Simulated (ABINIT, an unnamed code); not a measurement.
# TaC (Fm-3m): from the cell to the phonon bands

Aim: the phonon dispersion of TaC (Fm-3m), checked by a second program.

Main program and level: ABINIT 10.8.3; DFT PBE, scalar-relativistic, plane waves, PseudoDojo norm-conserving pseudopotentials.

Most raw output is cut from this account.

The database entry behind the starting cell differs from later determinations by our own check (0.1 to 0.3 % short, probably kX units), so it need not match the best structure at ambient conditions.

## Step 1: Starting point

It takes space group Fm-3m (No. 225, cubic). The conventional cell has a = 4.446 Å, b = 4.446 Å, c = 4.446 Å, α = 90.00°, β = 90.00°, γ = 90.00°. Nearest to Ta lie 6 C at 2.22 Å. C has 6 Ta at 2.22 Å nearest. Farther neighbours are not listed.

As a file:

```cif
data_structure
_symmetry_space_group_name_H-M 'Fm-3m'
_symmetry_Int_Tables_number 225
_cell_length_a 4.4460
_cell_length_b 4.4460
_cell_length_c 4.4460
_cell_angle_alpha 90.000
_cell_angle_beta 90.000
_cell_angle_gamma 90.000
_cell_volume 87.88
loop_
_atom_site_label
_atom_site_type_symbol
_atom_site_symmetry_multiplicity
_atom_site_Wyckoff_symbol
_atom_site_fract_x
_atom_site_fract_y
_atom_site_fract_z
_atom_site_occupancy
Ta1 Ta 4 a 0.00000 0.00000 0.00000 1
C1 C 4 b 0.50000 0.00000 0.00000 1
```

## Step 2: A probe with smearing

A first run with smearing and empty bands tells whether the crystal has a gap, which decides between fixed occupations and smearing later on.

The input, probe.abi:

```
# ground state
tolvrs 1.0d-08
prtden 1
prtwf 1

# basis, mesh and filling
ecut 37.0
ngkpt 8 8 8
nshiftk 1
shiftk 0.0 0.0 0.0
istwfk *1
occopt 7
tsmear 0.005
nband 15
nstep 100
diemac 9.0
prtebands 0
prtgsr 0

# cell and atoms
acell 3*1.0 Angstrom
rprim 
    0.0 2.223 2.223
    2.223 0.0 2.223
    2.223 2.223 0.0
ntypat 2
znucl 73 6
natom 2
typat 1 2
xred 
    0.0 0.0 0.0
    0.5 0.5 0.5
pp_dirpath "./pseudo"
pseudos "Ta.upf, C.upf"
```

The run is started by

```sh
> OMP_NUM_THREADS=1 mpirun -n 8 abinit probe.abi > probe.log
```

Read from the output:

| Item | Value |
| --- | --- |
| volume per atom | 10.99 Å³ |
| pressure | 6.327 GPa |
| gap on the k-mesh | 0 eV |

No gap opens on this mesh, so smearing is kept; the printed pressure holds the stress of the finite basis too.

## Step 3: Relaxation

The harmonic expansion needs vanishing forces, and a free crystal bears no stress, so cell and atoms are brought to rest. Stress is more sensitive to the basis than forces are: the last 3 Ha under the cutoff are smoothed with ecutsm, and the cutoff is raised above that of the later runs.

The input, relax.abi:

```
# relaxation
ionmov 2
optcell 2
dilatmx 1.08
ntime 40
tolmxf 1.0d-05
tolvrs 1.0d-14
prtwf 0
prtden 0
chksymtnons 0

# basis, mesh and filling
ecut 46.0
ecutsm 3.0
ngkpt 10 10 10
nshiftk 1
shiftk 0.0 0.0 0.0
istwfk *1
occopt 7
tsmear 0.01
nband 15
nstep 100
diemac 1000000.0
prtebands 0
prtgsr 0

# cell and atoms
acell 3*1.0 Angstrom
rprim 
    0.0 2.223 2.223
    2.223 0.0 2.223
    2.223 2.223 0.0
ntypat 2
znucl 73 6
natom 2
typat 1 2
xred 
    0.0 0.0 0.0
    0.5 0.5 0.5
pp_dirpath "./pseudo"
pseudos "Ta.upf, C.upf"
```

The run is started by

```sh
> OMP_NUM_THREADS=1 mpirun -n 8 abinit relax.abi > relax.log
```

Step by step:

| step | energy less that of the first step (eV) | largest force (eV/Å) | volume (Å³) |
| --- | --- | --- | --- |
| 1 | 0.0000 | 0.0000 | 21.97 |
| 2 | -0.0087 | 0.0000 | 22.41 |
| 3 | -0.0087 | 0.0000 | 22.40 |
| 4 | -0.0087 | 0.0000 | 22.40 |

| conventional cell, symmetrised | before | after | change |
| --- | --- | --- | --- |
| a (Å) | 4.446 | 4.475 | +0.7 % |
| b (Å) | 4.446 | 4.475 | +0.7 % |
| c (Å) | 4.446 | 4.475 | +0.7 % |
| volume (Å³/atom) | 10.99 | 11.20 | +2.0 % |

The relaxed structure:

```cif
data_structure
_symmetry_space_group_name_H-M 'P 1'
_symmetry_Int_Tables_number 1
_cell_length_a 3.1643
_cell_length_b 3.1643
_cell_length_c 3.1643
_cell_angle_alpha 60.000
_cell_angle_beta 60.000
_cell_angle_gamma 60.000
_cell_volume 22.40
loop_
_atom_site_label
_atom_site_type_symbol
_atom_site_fract_x
_atom_site_fract_y
_atom_site_fract_z
_atom_site_occupancy
Ta1 Ta 0.00000 0.00000 0.00000 1
C2 C 0.50000 0.50000 0.50000 1
```

Numbers from this step:

```yaml
volume_per_atom: 11.20 Å³
pressure: 2.61e-6 GPa
```

The volume changes by +2.0 % in this run and stands +2.0 % from the first cell.

## Step 4: Self-consistent run for the response

The response is built on these wavefunctions, so the potential is converged far more tightly than an energy would need. Smearing stays on, as the first look found no gap above 0.3 eV.

The input, gs.abi:

```
# ground state
tolvrs 1.0d-16
prtden 1
prtwf 1

# basis, mesh and filling
ecut 37.0
ngkpt 10 10 10
nshiftk 1
shiftk 0.0 0.0 0.0
istwfk *1
occopt 7
tsmear 0.01
nband 15
nstep 100
diemac 1000000.0
prtebands 0
prtgsr 0

# cell and atoms
acell 3*1.0 Angstrom
rprim 
    0.0 2.237488551 2.237488551
    2.237488551 0.0 2.237488551
    2.237488551 2.237488551 0.0
ntypat 2
znucl 73 6
natom 2
typat 1 2
xred 
    0.0 0.0 0.0
    0.5 0.5 0.5
pp_dirpath "./pseudo"
pseudos "Ta.upf, C.upf"
```

The run is started by

```sh
> OMP_NUM_THREADS=1 mpirun -n 8 abinit gs.abi > gs.log
```

Read from the output:

* pressure: -0.2811 GPa

The cell stands at -0.28 GPa: the relaxation ran with a smoothed and higher cutoff, and the difference is a stress of the finite basis.

## Step 5: Zone-centre response

At q = 0 one unit cell holds all displacements. The response is solved for single atoms along the cell's directions, and symmetry skips those that follow from others. The crystal is treated as a metal, which screens a static field, so no field response is asked.

The input, dfpt_gamma.abi:

```

# common to the responses
getwfk_filepath "gso_WFK"
kptopt 2
nqpt 1
qpt 0.0 0.0 0.0
asr 0
chneut 0

# displacements
rfphon 1
rfatpol 1 2
rfdir 1 1 1
tolvrs 1.0d-10
prtwf 0
prtpot 1

# basis, mesh and filling
ecut 37.0
ngkpt 10 10 10
nshiftk 1
shiftk 0.0 0.0 0.0
istwfk *1
occopt 7
tsmear 0.01
nband 15
nstep 100
diemac 1000000.0
prtebands 0
prtgsr 0

# cell and atoms
acell 3*1.0 Angstrom
rprim 
    0.0 2.237488551 2.237488551
    2.237488551 0.0 2.237488551
    2.237488551 2.237488551 0.0
ntypat 2
znucl 73 6
natom 2
typat 1 2
xred 
    0.0 0.0 0.0
    0.5 0.5 0.5
pp_dirpath "./pseudo"
pseudos "Ta.upf, C.upf"
```

The run is started by

```sh
> OMP_NUM_THREADS=1 mpirun -n 8 abinit dfpt_gamma.abi > dfpt_gamma.log
```

Numbers from this step:

```
largest acoustic frequency at the zone centre before the sum rule : -2.99 cm⁻¹
highest optical zone-centre mode (no LO-TO term)                  : 541.6 cm⁻¹
lowest optical zone-centre mode                                   : 541.6 cm⁻¹
```

The acoustic modes at Γ come out as far as 3.0 cm⁻¹ from zero, where they should vanish, a small numerical error.

## Step 6: Phonons on a q mesh

Linear response treats each wavevector of the 2×2×2 mesh in the unit cell; the first-order potentials are kept for the electron-phonon matrix elements.

The input, dfpt_q.abi:

```
ndtset 2

# wavevectors
qpt1 0.5 0.0 0.0
qpt2 0.5 0.5 0.0

# displacements
getwfk_filepath "gso_WFK"
getwfq_filepath "gso_WFK"
kptopt 3
nqpt 1
rfphon 1
rfatpol 1 2
rfdir 1 1 1
tolvrs 1.0d-10
prtwf 0
prtpot 1

# basis, mesh and filling
ecut 37.0
ngkpt 10 10 10
nshiftk 1
shiftk 0.0 0.0 0.0
istwfk *1
occopt 7
tsmear 0.01
nband 15
nstep 100
diemac 1000000.0
prtebands 0
prtgsr 0

# cell and atoms
acell 3*1.0 Angstrom
rprim 
    0.0 2.237488551 2.237488551
    2.237488551 0.0 2.237488551
    2.237488551 2.237488551 0.0
ntypat 2
znucl 73 6
natom 2
typat 1 2
xred 
    0.0 0.0 0.0
    0.5 0.5 0.5
pp_dirpath "./pseudo"
pseudos "Ta.upf, C.upf"
```

The run is started by

```sh
> OMP_NUM_THREADS=1 mpirun -n 8 abinit dfpt_q.abi > dfpt_q.log
```

Read from the output:

```
lowest mode on the q mesh (acoustic ones at the zone centre apart) : 82.01 cm⁻¹
```

Frequencies (cm⁻¹) before the sum rule at the irreducible wavevectors but Γ, which is solved apart; negative means imaginary. Frequencies by wavevector:

| q (fractions) | star | mode 1 | mode 2 | mode 3 | mode 4 | mode 5 | mode 6 |
| --- | --- | --- | --- | --- | --- | --- | --- |
| 0.5 0 0 | 4 | 82.01 | 82.01 | 122.5 | 613.9 | 613.9 | 666.1 |
| 0.5 0.5 0 | 3 | 149.1 | 149.1 | 174 | 577.5 | 577.5 | 613.1 |

## Step 7: Dispersion

anaddb transforms the dynamical matrices to force constants and back along the path; points of the mesh come back as solved, but for the sum rule and, in polar crystals, the LO-TO term at Γ; the rest is interpolation.

The input, anaddb.abi:

```
ddb_filepath "all_DDB"
output_file "anaddb.abo"
outdata_prefix "anaddb"
ifcflag 1
ngqpt 2 2 2
nqshft 1
q1shft 0.0 0.0 0.0
asr 1
chneut 0
dipdip 0
dipquad 0
quadquad 0
enunit 0
eivec 0
nph1l 62
qph1l 
    0.0 0.0 0.0 1.0
    0.05 0.0 0.05 1.0
    0.1 0.0 0.1 1.0
    0.15 0.0 0.15 1.0
    0.2 0.0 0.2 1.0
    0.25 0.0 0.25 1.0
    0.3 0.0 0.3 1.0
    0.35 0.0 0.35 1.0
    0.4 0.0 0.4 1.0
    0.45 0.0 0.45 1.0
    0.5 0.0 0.5 1.0
    0.5125 0.025 0.5125 1.0
    0.525 0.05 0.525 1.0
    0.5375 0.075 0.5375 1.0
    0.55 0.1 0.55 1.0
    0.5625 0.125 0.5625 1.0
    0.575 0.15 0.575 1.0
    0.5875 0.175 0.5875 1.0
    0.6 0.2 0.6 1.0
    0.6125 0.225 0.6125 1.0
    0.625 0.25 0.625 1.0
    0.375 0.375 0.75 1.0
    0.3375 0.3375 0.675 1.0
    0.3 0.3 0.6 1.0
    0.2625 0.2625 0.525 1.0
    0.225 0.225 0.45 1.0
    0.1875 0.1875 0.375 1.0
    0.15 0.15 0.3 1.0
    0.1125 0.1125 0.225 1.0
    0.075 0.075 0.15 1.0
    0.0375 0.0375 0.075 1.0
    0.0 0.0 0.0 1.0
    0.05 0.05 0.05 1.0
    0.1 0.1 0.1 1.0
    0.15 0.15 0.15 1.0
    0.2 0.2 0.2 1.0
    0.25 0.25 0.25 1.0
    0.3 0.3 0.3 1.0
    0.35 0.35 0.35 1.0
    0.4 0.4 0.4 1.0
    0.45 0.45 0.45 1.0
    0.5 0.5 0.5 1.0
    0.5 0.475 0.525 1.0
    0.5 0.45 0.55 1.0
    0.5 0.425 0.575 1.0
    0.5 0.4 0.6 1.0
    0.5 0.375 0.625 1.0
    0.5 0.35 0.65 1.0
    0.5 0.325 0.675 1.0
    0.5 0.3 0.7 1.0
    0.5 0.275 0.725 1.0
    0.5 0.25 0.75 1.0
    0.5 0.225 0.725 1.0
    0.5 0.2 0.7 1.0
    0.5 0.175 0.675 1.0
    0.5 0.15 0.65 1.0
    0.5 0.125 0.625 1.0
    0.5 0.1 0.6 1.0
    0.5 0.075 0.575 1.0
    0.5 0.05 0.55 1.0
    0.5 0.025 0.525 1.0
    0.5 0.0 0.5 1.0
```

The input, mrgddb.in:

```
all_DDB
merged
3
dfpt_gammao_DDB
dfpt_qo_DS1_DDB
dfpt_qo_DS2_DDB
```

The run is started by

```sh
> mrgddb < mrgddb.in > mrgddb.log
> OMP_NUM_THREADS=1 anaddb anaddb.abi > anaddb.log
```

Numbers from this step:

| Quantity | Value |
| --- | --- |
| lowest frequency on the path | 0 cm⁻¹ |

Anaddb. The phonon branches at the labelled points (cm⁻¹):

| point | branch 1 | branch 2 | branch 3 | branch 4 | branch 5 | branch 6 |
| --- | --- | --- | --- | --- | --- | --- |
| Γ | 0 | 0 | 0 | 542 | 542 | 542 |
| halfway | 87 | 87 | 134 | 579 | 579 | 592 |
| X | 149 | 149 | 174 | 577 | 577 | 613 |
| halfway | 146 | 149 | 168 | 581 | 587 | 616 |
| U | 137 | 148 | 150 | 590 | 608 | 622 |
| jump to K | 137 | 148 | 150 | 590 | 608 | 622 |
| halfway | 75 | 93 | 117 | 582 | 597 | 613 |
| Γ | 0 | 0 | 0 | 542 | 542 | 542 |
| halfway | 71 | 71 | 99 | 577 | 577 | 605 |
| L | 82 | 82 | 123 | 614 | 614 | 666 |
| halfway | 116 | 119 | 138 | 602 | 614 | 643 |
| W | 146 | 146 | 148 | 594 | 615 | 615 |
| halfway | 145 | 149 | 163 | 586 | 593 | 618 |
| X | 149 | 149 | 174 | 577 | 577 | 613 |

All branches are real along the path.

## Step 8: Sums over the zone

Sums over the zone need many more wavevectors than were solved, so the interpolation is sampled on a dense mesh.

The input, anaddb.abi:

```
ddb_filepath "all_DDB"
output_file "anaddb.abo"
outdata_prefix "anaddb"
ifcflag 1
ngqpt 2 2 2
nqshft 1
q1shft 0.0 0.0 0.0
asr 1
chneut 0
dipdip 0
dipquad 0
quadquad 0
prtdos 2
ng2qpt 17 17 17
dosdeltae 4.5563e-06
ntemper 11
temperinc 100.0
tempermin 0.0
```

The run is started by

```sh
> OMP_NUM_THREADS=1 anaddb anaddb.abi > anaddb.log
```

Numbers from this step:

* share of modes beyond 3i cm⁻¹ on the dense interpolated mesh: 0

The phonon density of states has structure finer than the step of the table below, so its rows give means over 20 cm⁻¹, whole bins alone (the curve runs from -30 to 694 cm⁻¹). Peaks (cm⁻¹: height): 142.0: 0.0554, 594.0: 0.0717, 614.0: 0.0696.

Tetrahedra. The phonon density of states by wavenumber; means over each step:

| wavenumber (cm⁻¹) | phonon density of states (1/cm⁻¹/cell) |
| --- | --- |
| 0 | 5.0e-6 |
| 20 | 3.3e-4 |
| 40 | 0.00190 |
| 60 | 0.00580 |
| 80 | 0.0167 |
| 100 | 0.0273 |
| 120 | 0.0377 |
| 140 | 0.0492 |
| 160 | 0.0106 |
| 180 | 4.7e-4 |
| 200 | 0 |
| 220 | 0 |
| 240 | 0 |
| 260 | 0 |
| 280 | 0 |
| 300 | 0 |
| 320 | 0 |
| 340 | 0 |
| 360 | 0 |
| 380 | 0 |
| 400 | 0 |
| 420 | 0 |
| 440 | 0 |
| 460 | 0 |
| 480 | 0 |
| 500 | 0 |
| 520 | 0 |
| 540 | 6.3e-4 |
| 560 | 0.00590 |
| 580 | 0.0270 |
| 600 | 0.0555 |
| 620 | 0.0432 |
| 640 | 0.0145 |
| 660 | 0.00348 |
| 680 | 0 |

## Step 9: A second program

A second program on the same cell, potentials, cutoff and meshes tests the implementation of the phonon response, not its convergence.

This step: DFT PBE, scalar-relativistic, plane waves, PseudoDojo norm-conserving pseudopotentials (unnamed code).

The input, input.yaml:

```yaml
crystal:
  lattice:
    - [0.0, 2.2374885514, 2.2374885514]
    - [2.2374885514, 0.0, 2.2374885514]
    - [2.2374885514, 2.2374885514, 0.0]
  atoms:
    - { symbol: Ta, position: [0.0, 0.0, 0.0] }
    - { symbol: C, position: [0.5, 0.5, 0.5] }
kpoints:
  mp_grid: { grid: [10, 10, 10] }
hamiltonian:
  xc: pbe
  pseudopotentials: { kind: nc, accuracy: standard }
scf:
  occupations: { method: gaussian, width: 0.27211 }
output:
  eigenvalues: true
basis:
  ecutwfc: 1006.821
phonons:
  method: dfpt
  qmesh: [2, 2, 2]
  temperatures: { t_max: 1000, t_step: 50 }
  qpath:
    path:
      - [[0.0, 0.0, 0.0], [0.5, 0.0, 0.5], [0.625, 0.25, 0.625]]
      - [[0.375, 0.375, 0.75], [0.0, 0.0, 0.0], [0.5, 0.5, 0.5], [0.5, 0.25, 0.75], [0.5, 0.0, 0.5]]
    npoints: 10
  electrical_resistivity: { temperatures: [77, 300], mesh: [30, 30, 30] }
```

The run is started by

```sh
> dft run input.yaml --threads 8 --pin off --max-ram 16384MiB --backend cpu --events-out ev --progress --plain --runs-dir out
```

It took 49 s on 8 threads; peak memory 1.8 GiB; 6.1 min of CPU time.

This step gave:

```yaml
sum_rule_residual_before_enforcement: 1.34e-4 eV/Å²
highest_optical_zone_centre_mode_no_lo_to_term: 541.5 cm⁻¹
lowest_optical_zone_centre_mode: 541.5 cm⁻¹
lowest_mode_on_the_q_mesh_acoustic_ones_at_the_zone_centre_apart: 82.09 cm⁻¹
```

## Step 10: Side by side: ABINIT PseudoDojo and the unnamed code, PseudoDojo

Numbers from this step:

```
root-mean-square difference             : 0.04 cm⁻¹
largest difference                      : 0.08 cm⁻¹
root-mean-square difference on the path : 0 cm⁻¹
largest difference on the path          : 0.1 cm⁻¹
```

The interpolated bands of the two lie on top of each other.

At the solved wavevectors the largest difference (acoustic modes at Γ apart) is 0.01 % of the highest mode.

## Step 11: Summary of results

```yaml
space_group_after_relaxation: Fm-3m
volume_per_atom: 11.2 Å³
highest_optical_zone_centre_mode_no_lo_to_term: 541.6 cm⁻¹
q_mesh: 2×2×2
lowest_mode_on_the_q_mesh_acoustic_ones_at_the_zone_centre_apart: 82.0 cm⁻¹
imaginary_modes_on_the_q_mesh: none
largest_difference_from_dft_pseudodojo: 0.08 cm⁻¹
```

In words: TaC (Fm-3m) is dynamically stable on the 2×2×2 mesh; its spectrum reaches 666 cm⁻¹. At the PBE level the optical modes of TaC (Fm-3m) at the zone centre lie at 542 cm⁻¹. ABINIT PseudoDojo and the unnamed code, PseudoDojo agree to 0.08 cm⁻¹ (0.01 % of the highest mode compared) on all solved modes but the acoustic ones at Γ, without the LO-TO term. These are harmonic frequencies at zero temperature: anharmonic shifts and linewidths and thermal expansion are left out. Spin-orbit coupling is left out, which can matter for the heavy elements here. In a metal the frequencies hang on the k mesh and the smearing, most of all near Kohn anomalies. The runs are without spin polarisation, although the cell has an odd electron count or an open d or f shell, so a magnetic state was not tested. The unnamed code warns that the cutoff lies 10 % under the one recommended for these files; agreement at one cutoff is not convergence. Electron-phonon sums were run after this but are left out, since no second program bore their λ out within 30 %; a λ that a log prints is not taken as a result. The q mesh stands for a supercell only 6.3 Å across, so branches between the solved wavevectors are rough.

[Host names and launcher messages were left out of these logs when they were recorded.]

[Logs are printed without paths, hosts, clocks, repeated set-up lines and the standing remarks that a program may print on its own settings, such as how far it seeks lower states.]

[Hosts, paths, dates, database ids (printed as entryN), source tags and the programs' standing remarks are cut or masked in the printed files.]
